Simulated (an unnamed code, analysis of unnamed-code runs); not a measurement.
**A hop of F in Ba2ZnF6 (I4/mmm), charge +1**

Aim: the barrier of one jump in Ba2ZnF6 (I4/mmm) at charge +1: V_F hop (2.8 Å). The model is a cell of 36 host atoms with 1 F taken out; F is the atom that moves.

Program: the unnamed code. Level of theory: plane-wave PAW DFT, LDA; nudged elastic band between two relaxed defect structures at fixed charge in a uniform background. Results are calculated unless marked as measured.

## Step 1: Set-up

The cell holds 35 atoms: 8 Ba, 4 Zn and 23 F. Its edges and angles: a = 8.074 Å, b = 8.074 Å, c = 8.266 Å, α = 104.1°, β = 104.1°, γ = 90.0°. It derives from Ba2ZnF6 (space group I4/mmm). Nearest the centre at fractional (0.657, 0.532, 0.629): F25 at 1.42 Å, Ba1 at 2.32 Å, Ba19 at 2.32 Å, F34 at 2.47 Å, F17 at 2.47 Å, Ba29 at 2.75 Å, Zn30 at 3.05 Å, F32 at 3.05 Å. The cell carries charge +1.

The cell's shortest repeat is 8.1 Å.

## Step 2: Relaxation of the start point, charge +1

The ends come first: from an unrelaxed start the top is counted from too high an energy, and the barrier comes out too low. Small random displacements break the symmetry of the ideal sites, so that the defect can distort if it gains by it. The charge of +1 is set by the electron count, and a uniform background keeps the cell neutral.

File qp1.start/input.yaml:

```yaml
crystal:
  lattice:
    - [0.0, -8.07388578, 0.0]
    - [8.07388578, 0.0, 0.0]
    - [-2.01847145, 2.01847145, 7.75712518]
  atoms:
    - { symbol: Ba, position: [0.42505015, 0.42505015, 0.7002006] }
    - { symbol: Ba, position: [0.07494985, 0.07494985, 0.2997994] }
    - { symbol: Zn, position: [0.25, 0.25, 0.0] }
    - { symbol: F, position: [0.31169821, 0.31169821, 0.24679284] }
    - { symbol: F, position: [0.18830179, 0.18830179, 0.75320716] }
    - { symbol: F, position: [0.25, 0.0, 0.0] }
    - { symbol: F, position: [0.125, 0.375, 0.5] }
    - { symbol: F, position: [0.375, 0.125, 0.5] }
    - { symbol: F, position: [0.0, 0.25, 0.0] }
    - { symbol: Ba, position: [0.42505015, 0.92505015, 0.7002006] }
    - { symbol: Ba, position: [0.07494985, 0.57494985, 0.2997994] }
    - { symbol: Zn, position: [0.25, 0.75, 0.0] }
    - { symbol: F, position: [0.31169821, 0.81169821, 0.24679284] }
    - { symbol: F, position: [0.18830179, 0.68830179, 0.75320716] }
    - { symbol: F, position: [0.25, 0.5, 0.0] }
    - { symbol: F, position: [0.125, 0.875, 0.5] }
    - { symbol: F, position: [0.375, 0.625, 0.5] }
    - { symbol: F, position: [0.0, 0.75, 0.0] }
    - { symbol: Ba, position: [0.92505015, 0.42505015, 0.7002006] }
    - { symbol: Ba, position: [0.57494985, 0.07494985, 0.2997994] }
    - { symbol: Zn, position: [0.75, 0.25, 0.0] }
    - { symbol: F, position: [0.81169821, 0.31169821, 0.24679284] }
    - { symbol: F, position: [0.68830179, 0.18830179, 0.75320716] }
    - { symbol: F, position: [0.75, 0.0, 0.0] }
    - { symbol: F, position: [0.625, 0.375, 0.5] }
    - { symbol: F, position: [0.875, 0.125, 0.5] }
    - { symbol: F, position: [0.5, 0.25, 0.0] }
    - { symbol: Ba, position: [0.92505015, 0.92505015, 0.7002006] }
    - { symbol: Ba, position: [0.57494985, 0.57494985, 0.2997994] }
    - { symbol: Zn, position: [0.75, 0.75, 0.0] }
    - { symbol: F, position: [0.81169821, 0.81169821, 0.24679284] }
    - { symbol: F, position: [0.75, 0.5, 0.0] }
    - { symbol: F, position: [0.625, 0.875, 0.5] }
    - { symbol: F, position: [0.875, 0.625, 0.5] }
    - { symbol: F, position: [0.5, 0.75, 0.0] }
total_charge: 1
basis:
  ecutwfc: 420
  xc_grid: 2
hamiltonian:
  xc: lda
kpoints:
  mp_grid: { grid: [1, 1, 1] }
scf:
  occupations: { method: fixed }
  max_iter: 60
output:
  forces: true
relax:
  f_tol: 0.02
  max_steps: 70
  random_displacement: { amplitude: 0.03, seed: 7251 }
```

On the command line:

```
$ dft run input.yaml --threads 4 --pin off --max-ram 7536MiB --backend cpu --events-out ev --progress --plain --runs-dir out
```

Numbers of over 12 decimals in the logs are rounded to 6 here.

What it wrote:

```text
[... repeated set-up lines and file paths are left out, and long positions are rounded to six places ...]
The last accepted step is kept in <dir> (removed where the run ends without a failure and the disk answers)
Engine: dft, aarch64-unknown-linux-gnu
Pseudopotentials: kind: paw
Pseudopotential: Ba, paw, valence charge 10, recommended cutoff 420 eV (normal), Ba.paw
Pseudopotential: Zn, paw, valence charge 12, recommended cutoff 420 eV (normal), Zn.paw
Pseudopotential: F, paw, valence charge 7, recommended cutoff 420 eV (normal), F.paw
Functional definition: SPW92
  exchange = slater_x
  correlation = pw_c
Crystal: 35 atoms, lattice volume = 505.669 Å³
Basis set: ecut = 420 eV, 9911 PW (Γ), exchange–correlation on 108×108×120 points (8 copies of the dense FFT grid, shifted against one another)
Bands: 179, of which v1, the nominal top of the filled ones, is band 144 counted from 1 (143 counted from 0)
Symmetry: 1 space group operations
k-points: 1
Non-local potential: Ba, projectors of the file, l = 0: 3, l = 1: 2, l = 2: 2, l = 3: 2
Non-local potential: Zn, projectors of the file, l = 0: 2, l = 1: 2, l = 2: 3, l = 3: 1
Non-local potential: F, projectors of the file, l = 0: 2, l = 1: 2, l = 2: 1
PAW form: soft (Blöchl's): semilocal exchange-correlation on the pseudo side does not see the compensation charge
PAW frozen core: Ba, regenerated for the run's functional, and the local potential with it (the file was generated under x = pbe(κ = 0.804, μ = 0.219515), c = pbe(β = 0.066725))
PAW frozen core: Zn, regenerated for the run's functional, and the local potential with it (the file was generated under x = pbe(κ = 0.804, μ = 0.219515), c = pbe(β = 0.066725))
PAW frozen core: F, regenerated for the run's functional, and the local potential with it (the file was generated under x = pbe(κ = 0.804, μ = 0.219515), c = pbe(β = 0.066725))
PAW one-centre angular grid: Ba, 194 points (default); XC on 64 Gauss nodes
PAW one-centre angular grid: Zn, 590 points (default); XC on 64 Gauss nodes
PAW one-centre angular grid: F, 110 points (default); XC on 64 Gauss nodes
Initial density: superposition of atomic densities (neutral atoms scaled as one to the charged cell's electrons: chi_scale 0, normalization atom), corrected by the library's trained network
Initial wavefunctions: pseudopotential atomic-orbital guess
Functional: x = slater, c = lda
SCF iter   1: F=—  HF=-77540.816465 eV  |F-HF|=—  |Δ(HF+E_count)|=         —  Δρ=1.16e-2  dr2=1.22e0  ethr=1.77e-3  ⟨swp⟩=4.0  Hψ=648  notcnv=0  defer=33
preconditioner: auto → Resta (q_TF=auto, 2.484 Å⁻¹)  ε∞=4.0  [insulator: Δε(μ)=3.840 eV  Ē_g=16.107 eV  n_scr=124 (ndim 8)  ℏωp=28.0 eV  f_vac=0.013  ε∞_Penn≈4.0]
SCF iter   2: F=—  HF=-77540.513165 eV  |F-HF|=—  |Δ(HF+E_count)|=   3.03e-1  Δρ=4.78e-3  dr2=3.54e-1  ethr=4.24e-4  ⟨swp⟩=2.0  Hψ=272  notcnv=0  defer=33
SCF iter   3: F=—  HF=-77540.418663 eV  |F-HF|=—  |Δ(HF+E_count)|=   9.45e-2  Δρ=3.21e-3  dr2=9.63e-2  ethr=1.23e-4  ⟨swp⟩=3.0  Hψ=265  notcnv=0  defer=33
SCF iter   4: F=—  HF=-77540.392376 eV  |F-HF|=—  |Δ(HF+E_count)|=   2.63e-2  Δρ=1.45e-3  dr2=9.30e-3  ethr=3.34e-5  ⟨swp⟩=3.0  Hψ=284  notcnv=0  defer=33
SCF iter   5: F=—  HF=-77540.392437 eV  |F-HF|=—  |Δ(HF+E_count)|=   6.15e-5  Δρ=6.70e-4  dr2=1.81e-3  ethr=3.23e-6  ⟨swp⟩=2.0  Hψ=239  notcnv=0  defer=33
SCF iter   6: F=—  HF=-77540.391827 eV  |F-HF|=—  |Δ(HF+E_count)|=   6.10e-4  Δρ=1.70e-4  dr2=1.52e-4  ethr=6.27e-7  ⟨swp⟩=2.0  Hψ=239  notcnv=0  defer=33
SCF iter   7: F=—  HF=-77540.391962 eV  |F-HF|=—  |Δ(HF+E_count)|=   1.36e-4  Δρ=1.47e-4  dr2=7.16e-5  ethr=5.26e-8  ⟨swp⟩=2.0  Hψ=277  notcnv=0  defer=33
SCF iter   8: F=-77540.391948 eV  HF=-77540.391950 eV  |F-HF|=2.35e-6  |Δ(HF+E_count)|=   1.21e-5  Δρ=3.95e-5  dr2=5.33e-6  ethr=3.47e-9  ⟨swp⟩=3.0  Hψ=752  notcnv=0
SCF 1 converged in 8 iterations: F = -77540.391948 eV  dr2 = 5.33e-6
  greatest PAW one-centre occupation: 0.995 electrons in one spin orbital (limit 2), on the Zn atom at site 29 (counted from 0), in its partial waves of l = 2
relax step   1: F+E_penalty+E_count = -77540.39194801 eV  Δ(F+E_penalty+E_count) = +0.000e0 eV  max|allowed force component| = 1.752e0 eV/Å  Δτ_max = 0.0000 Å  (8 SCF iters, dr2 threshold 1.00e-5 eV, accepted)
[... the SCF cycles and remarks between the steps are left out from here to the last step ...]
relax step   2: F+E_penalty+E_count = -77540.74576201 eV  Δ(F+E_penalty+E_count) = -3.538e-1 eV  max|allowed force component| = 8.965e-1 eV/Å  Δτ_max = 0.1949 Å  (7 SCF iters, dr2 threshold 1.00e-4 eV, accepted)
relax step   3: F+E_penalty+E_count = -77541.21823873 eV  Δ(F+E_penalty+E_count) = -4.725e-1 eV  max|allowed force component| = 1.978e-1 eV/Å  Δτ_max = 0.2000 Å  (7 SCF iters, dr2 threshold 5.02e-5 eV, accepted)
relax step   4: F+E_penalty+E_count = -77541.26914271 eV  Δ(F+E_penalty+E_count) = -5.090e-2 eV  max|allowed force component| = 1.371e-1 eV/Å  Δτ_max = 0.2000 Å  (8 SCF iters, dr2 threshold 2.44e-6 eV, accepted)
relax step   5: F+E_penalty+E_count = -77541.28184934 eV  Δ(F+E_penalty+E_count) = -1.271e-2 eV  max|allowed force component| = 3.202e-2 eV/Å  Δτ_max = 0.1100 Å  (7 SCF iters, dr2 threshold 1.18e-6 eV, accepted)
relax step   6: F+E_penalty+E_count = -77541.28325772 eV  Δ(F+E_penalty+E_count) = -1.408e-3 eV  max|allowed force component| = 4.124e-3 eV/Å  Δτ_max = 0.0297 Å  (7 SCF iters, accepted)
SCF iter   1: F=—  HF=-77541.285283 eV  |F-HF|=—  |Δ(HF+E_count)|=         —  Δρ=1.92e-3  dr2=6.89e-3  ethr=2.37e-5  ⟨swp⟩=4.0  Hψ=381  notcnv=0  defer=33
SCF iter   2: F=—  HF=-77541.282960 eV  |F-HF|=—  |Δ(HF+E_count)|=   2.32e-3  Δρ=8.36e-4  dr2=1.31e-3  ethr=2.39e-6  ⟨swp⟩=2.0  Hψ=283  notcnv=0  defer=33
SCF iter   3: F=—  HF=-77541.282534 eV  |F-HF|=—  |Δ(HF+E_count)|=   4.27e-4  Δρ=1.44e-4  dr2=4.10e-5  ethr=4.55e-7  ⟨swp⟩=2.0  Hψ=288  notcnv=0  defer=33
SCF iter   4: F=—  HF=-77541.283455 eV  |F-HF|=—  |Δ(HF+E_count)|=   9.21e-4  Δρ=6.12e-5  dr2=8.04e-6  ethr=1.42e-8  ⟨swp⟩=2.0  Hψ=287  notcnv=0  defer=28
SCF iter   5: F=—  HF=-77541.283454 eV  |F-HF|=—  |Δ(HF+E_count)|=   7.33e-7  Δρ=2.85e-5  dr2=1.90e-6  ethr=2.79e-9  ⟨swp⟩=2.0  Hψ=240  notcnv=0  defer=28
SCF iter   6: F=—  HF=-77541.283454 eV  |F-HF|=—  |Δ(HF+E_count)|=   1.47e-7  Δρ=7.49e-6  dr2=2.17e-7  ethr=6.61e-10  ⟨swp⟩=2.0  Hψ=284  notcnv=0  defer=28
SCF iter   7: F=-77541.283454 eV  HF=-77541.283454 eV  |F-HF|=7.47e-9  |Δ(HF+E_count)|=   5.91e-8  Δρ=1.70e-6  dr2=1.56e-8  ethr=3.47e-11  ⟨swp⟩=4.0  Hψ=615  notcnv=0
SCF 7 converged in 7 iterations: F = -77541.283454 eV  dr2 = 1.56e-8
relax step   7: F+E_penalty+E_count = -77541.28345381 eV  Δ(F+E_penalty+E_count) = -1.961e-4 eV  max|allowed force component| = 9.007e-3 eV/Å  Δτ_max = 0.0232 Å  (7 SCF iters, accepted)
SCF converged after 7 iterations
Free energy (F): -77541.283454 eV
Harris-Foulkes:  -77541.283454 eV  (|F-HF|=7.47e-9)
Internal energy: -77541.283454 eV  (E = F + TS)
E sigma→0 (E₀):  -77541.283454 eV
Fermi energy:    5.968630 eV
--- Per-component energies (eV) ---
  E_band       = -503.815018
  E_kinetic    = 6608.759808
  E_local      = -22989.115876  (includes V_loc(G=0)·N_el)
  E_nonlocal   = 4724.444655
  E_hartree    = 9136.750933
  E_xc         = -3675.229593
  E_vxc        = -3629.299013  (∫ρ·V_xc dr)
  E_paw        = -51828.084023  (= ΣΔE_a)
  E_vpaw       = -3492.158391  (= ΣTr[D̂ρ^β])
  E_aug_tail   = 0.044944  (compensation charges beyond the density's cutoff)
  E_ewald      = -19529.947783
  E_core_change = 11.093480  (= ΣΔE_core)
  E_smearing   = -0.000000  (= −TS)
  E_closure    = 0.000000  (closes the sum)
  E_deformation_potential = 17.065912  (in the stress; not in F)
  Σ components = -77541.283454   (vs F -77541.283454, Δ=0.00e0)
--- Forces (eV/Å), atoms counted from 1 ---
  atom   1  Ba    -0.00114725    -0.00084881     0.00226961
  atom   2  Ba    -0.00261757     0.00154021    -0.00532354
  atom   3  Zn     0.00213902     0.00213939     0.00100335
  atom   4  F     -0.00168679    -0.00026256    -0.00820310
  atom   5  F     -0.00128302     0.00126794     0.00090411
  atom   6  F      0.00038546     0.00151626     0.00066602
  atom   7  F     -0.00068030     0.00019414     0.00303170
  atom   8  F     -0.00087769     0.00125395     0.00302376
  atom   9  F      0.00246880    -0.00106330    -0.00009929
  atom  10  Ba     0.00049397     0.00025442     0.00056198
  atom  11  Ba     0.00458400    -0.00161444    -0.00583342
  atom  12  Zn    -0.00093781     0.00235173    -0.00227802
  atom  13  F      0.00072263     0.00000061    -0.00900716
  atom  14  F      0.00041853    -0.00094554     0.00379104
  atom  15  F     -0.00058064    -0.00130450     0.00088415
  atom  16  F      0.00029738    -0.00050280     0.00293623
  atom  17  F      0.00051321     0.00154361     0.00186088
  atom  18  F     -0.00207243    -0.00128924     0.00276064
  atom  19  Ba    -0.00040692     0.00111054     0.00402900
  atom  20  Ba    -0.00082985    -0.00288642    -0.00387277
  atom  21  Zn     0.00040021    -0.00250458    -0.00134967
  atom  22  F     -0.00122477     0.00146939    -0.00874931
  atom  23  F      0.00023676    -0.00087478     0.00323225
  atom  24  F     -0.00006055     0.00165112     0.00286850
  atom  25  F     -0.00164887    -0.00154400     0.00137517
  atom  26  F      0.00029977    -0.00001685     0.00155809
  atom  27  F     -0.00199403    -0.00184423     0.00045388
  atom  28  Ba    -0.00007744    -0.00009681     0.00253116
  atom  29  Ba     0.00179354     0.00098230    -0.00132104
  atom  30  Zn    -0.00037075    -0.00486147    -0.00270599
  atom  31  F     -0.00049636     0.00147306    -0.00096547
  atom  32  F      0.00107683     0.00427551     0.00371359
  atom  33  F      0.00164028    -0.00111922     0.00071014
  atom  34  F     -0.00010327    -0.00062275     0.00070492
  atom  35  F      0.00166298     0.00119551     0.00483654
  max |Σ_I F_I| component: 3.71e-5 eV/Å
--- Relaxed structure (7 steps of the walk, 7 accepted, 0 SCFs on fresh bases) ---
  F+E_penalty+E_count = -77541.28345381 eV   max|allowed force component| = 9.007e-3 eV/Å
  atoms:
    - { symbol: Ba, position: [0.420579, 0.415975, 0.704781] }
    - { symbol: Ba, position: [0.076721, 0.075039, 0.292844] }
    - { symbol: Zn, position: [0.251938, 0.252995, 0.006037] }
    - { symbol: F, position: [0.314521, 0.318681, 0.250967] }
    - { symbol: F, position: [0.190068, 0.186171, 0.758655] }
    - { symbol: F, position: [0.285470, 0.002701, 0.010866] }
    - { symbol: F, position: [0.126425, 0.370560, 0.498420] }
    - { symbol: F, position: [0.370935, 0.121312, 0.497315] }
    - { symbol: F, position: [-0.000369, 0.217652, 0.000804] }
    - { symbol: Ba, position: [0.417470, 0.932838, 0.707415] }
    - { symbol: Ba, position: [0.080354, 0.575842, 0.312831] }
    - { symbol: Zn, position: [0.249453, 0.748962, -0.004675] }
    - { symbol: F, position: [0.318517, 0.802186, 0.237822] }
    - { symbol: F, position: [0.182799, 0.694044, 0.753180] }
    - { symbol: F, position: [0.213255, 0.500773, -0.003279] }
    - { symbol: F, position: [0.124858, 0.876461, 0.494342] }
    - { symbol: F, position: [0.385178, 0.629443, 0.518911] }
    - { symbol: F, position: [-0.016759, 0.779941, -0.019043] }
    - { symbol: Ba, position: [0.935513, 0.417135, 0.703978] }
    - { symbol: Ba, position: [0.575578, 0.077954, 0.311420] }
    - { symbol: Zn, position: [0.748585, 0.251364, -0.004513] }
    - { symbol: F, position: [0.809593, 0.321253, 0.237959] }
    - { symbol: F, position: [0.688777, 0.184655, 0.752925] }
    - { symbol: F, position: [0.716206, -0.012347, -0.015672] }
    - { symbol: F, position: [0.628974, 0.382193, 0.515709] }
    - { symbol: F, position: [0.877705, 0.125238, 0.492695] }
    - { symbol: F, position: [0.500573, 0.286183, 0.000399] }
    - { symbol: Ba, position: [0.932034, 0.933651, 0.699917] }
    - { symbol: Ba, position: [0.575068, 0.574228, 0.309034] }
    - { symbol: Zn, position: [0.751807, 0.753791, 0.012986] }
    - { symbol: F, position: [0.803629, 0.802681, 0.254633] }
    - { symbol: F, position: [0.767060, 0.504831, -0.039079] }
    - { symbol: F, position: [0.627050, 0.872371, 0.516787] }
    - { symbol: F, position: [0.871743, 0.626588, 0.516779] }
    - { symbol: F, position: [0.501913, 0.716622, -0.040340] }
```

Wall time 14 s (4 threads of Arm Neoverse V1, shared host); peak memory 0.58 GiB.

The steps of the relaxation:

```
step  energy less that of the first step (eV)  largest force component (eV/Å)
   1                                   0.0000                          1.7525
   2                                  -0.3538                          0.8965
   3                                  -0.8263                          0.1978
   4                                  -0.8772                          0.1371
   5                                  -0.8899                          0.0320
   6                                  -0.8913                          0.0041
   7                                  -0.8915                          0.0090
```

The atoms that moved most (Å, from the sites as typed, ahead of the random displacement, the mean shift of all atoms taken out):

| atom | dx | dy | dz | length |
| --- | --- | --- | --- | --- |
| F32 | 0.116 | -0.218 | -0.302 | 0.391 |
| F35 | -0.190 | -0.099 | -0.312 | 0.379 |
| F18 | 0.278 | 0.095 | -0.147 | 0.329 |
| F15 | 0.011 | 0.288 | -0.025 | 0.290 |
| F27 | 0.289 | -0.006 | 0.004 | 0.289 |
| F6 | -0.002 | -0.266 | 0.085 | 0.279 |
| F24 | -0.070 | 0.239 | -0.121 | 0.277 |
| F9 | -0.265 | 0.003 | 0.007 | 0.265 |

The relaxed structure:

```xyz
35
Lattice="0.0000 -8.0739 0.0000 8.0739 0.0000 0.0000 -2.0185 2.0185 7.7571" Properties=species:S:1:pos:R:3 pbc="T T T"
Ba    1.9360   -1.9731    5.4671
Ba    0.0148   -0.0283    2.2716
Zn    2.0305   -2.0219    0.0468
F     2.0664   -2.0328    1.9468
F    -0.0282   -0.0033    5.8850
F    -0.0001   -2.2829    0.0843
F     1.9858   -0.0147    3.8663
F    -0.0244   -1.9911    3.8577
F     1.7557    0.0046    0.0062
Ba    6.1037   -1.9427    5.4875
Ba    4.0178   -0.0173    2.4267
Zn    6.0565   -2.0235   -0.0363
F     5.9967   -2.0916    1.8448
F     4.0834    0.0444    5.8425
F     4.0498   -1.7284   -0.0254
F     6.0786   -0.0103    3.8347
F     4.0346   -2.0625    4.0253
F     6.3356    0.0969   -0.1477
Ba    1.9469   -6.1323    5.4608
Ba    0.0008   -4.0186    2.4157
Zn    2.0386   -6.0531   -0.0350
F     2.1134   -6.0562    1.8459
F    -0.0289   -4.0414    5.8405
F    -0.0681   -5.8142   -0.1216
F     2.0448   -4.0373    4.0004
F     0.0167   -6.0920    3.8219
F     2.3098   -4.0408    0.0031
Ba    6.1254   -6.1124    5.4293
Ba    4.0125   -4.0193    2.3972
Zn    6.0598   -6.0438    0.1007
F     5.9668   -5.9744    1.9752
F     4.1548   -6.2720   -0.3031
F     6.0003   -4.0196    4.0088
F     4.0159   -5.9952    4.0087
F     5.8674   -4.1338   -0.3129
```

Neighbours of F25 at the end:

| atom | distance (Å) |
| --- | --- |
| Ba1 | 2.535 |
| Ba29 | 2.538 |
| Ba19 | 2.556 |
| Ba20 | 2.586 |
| F23 | 2.772 |
| F34 | 2.778 |
| F17 | 2.804 |
| F4 | 2.870 |
| F26 | 2.893 |
| F8 | 2.914 |

Numbers from this step:

* free energy: -77541.2835 eV
* largest move from the ideal geometry of this structure, a common shift of the far atoms taken out: 0.3837 Å

The relaxation gained 0.892 eV and ended with a largest force component of 0.0090 eV/Å.

(Part 1 of 4 ends here.)

[Logs are printed without paths, hosts, clocks, repeated set-up lines and the standing remarks that a program may print on its own settings, such as how far it seeks lower states.]

[Hosts, paths, dates, database ids (printed as entryN), source tags and the programs' standing remarks are cut or masked in the printed files.]
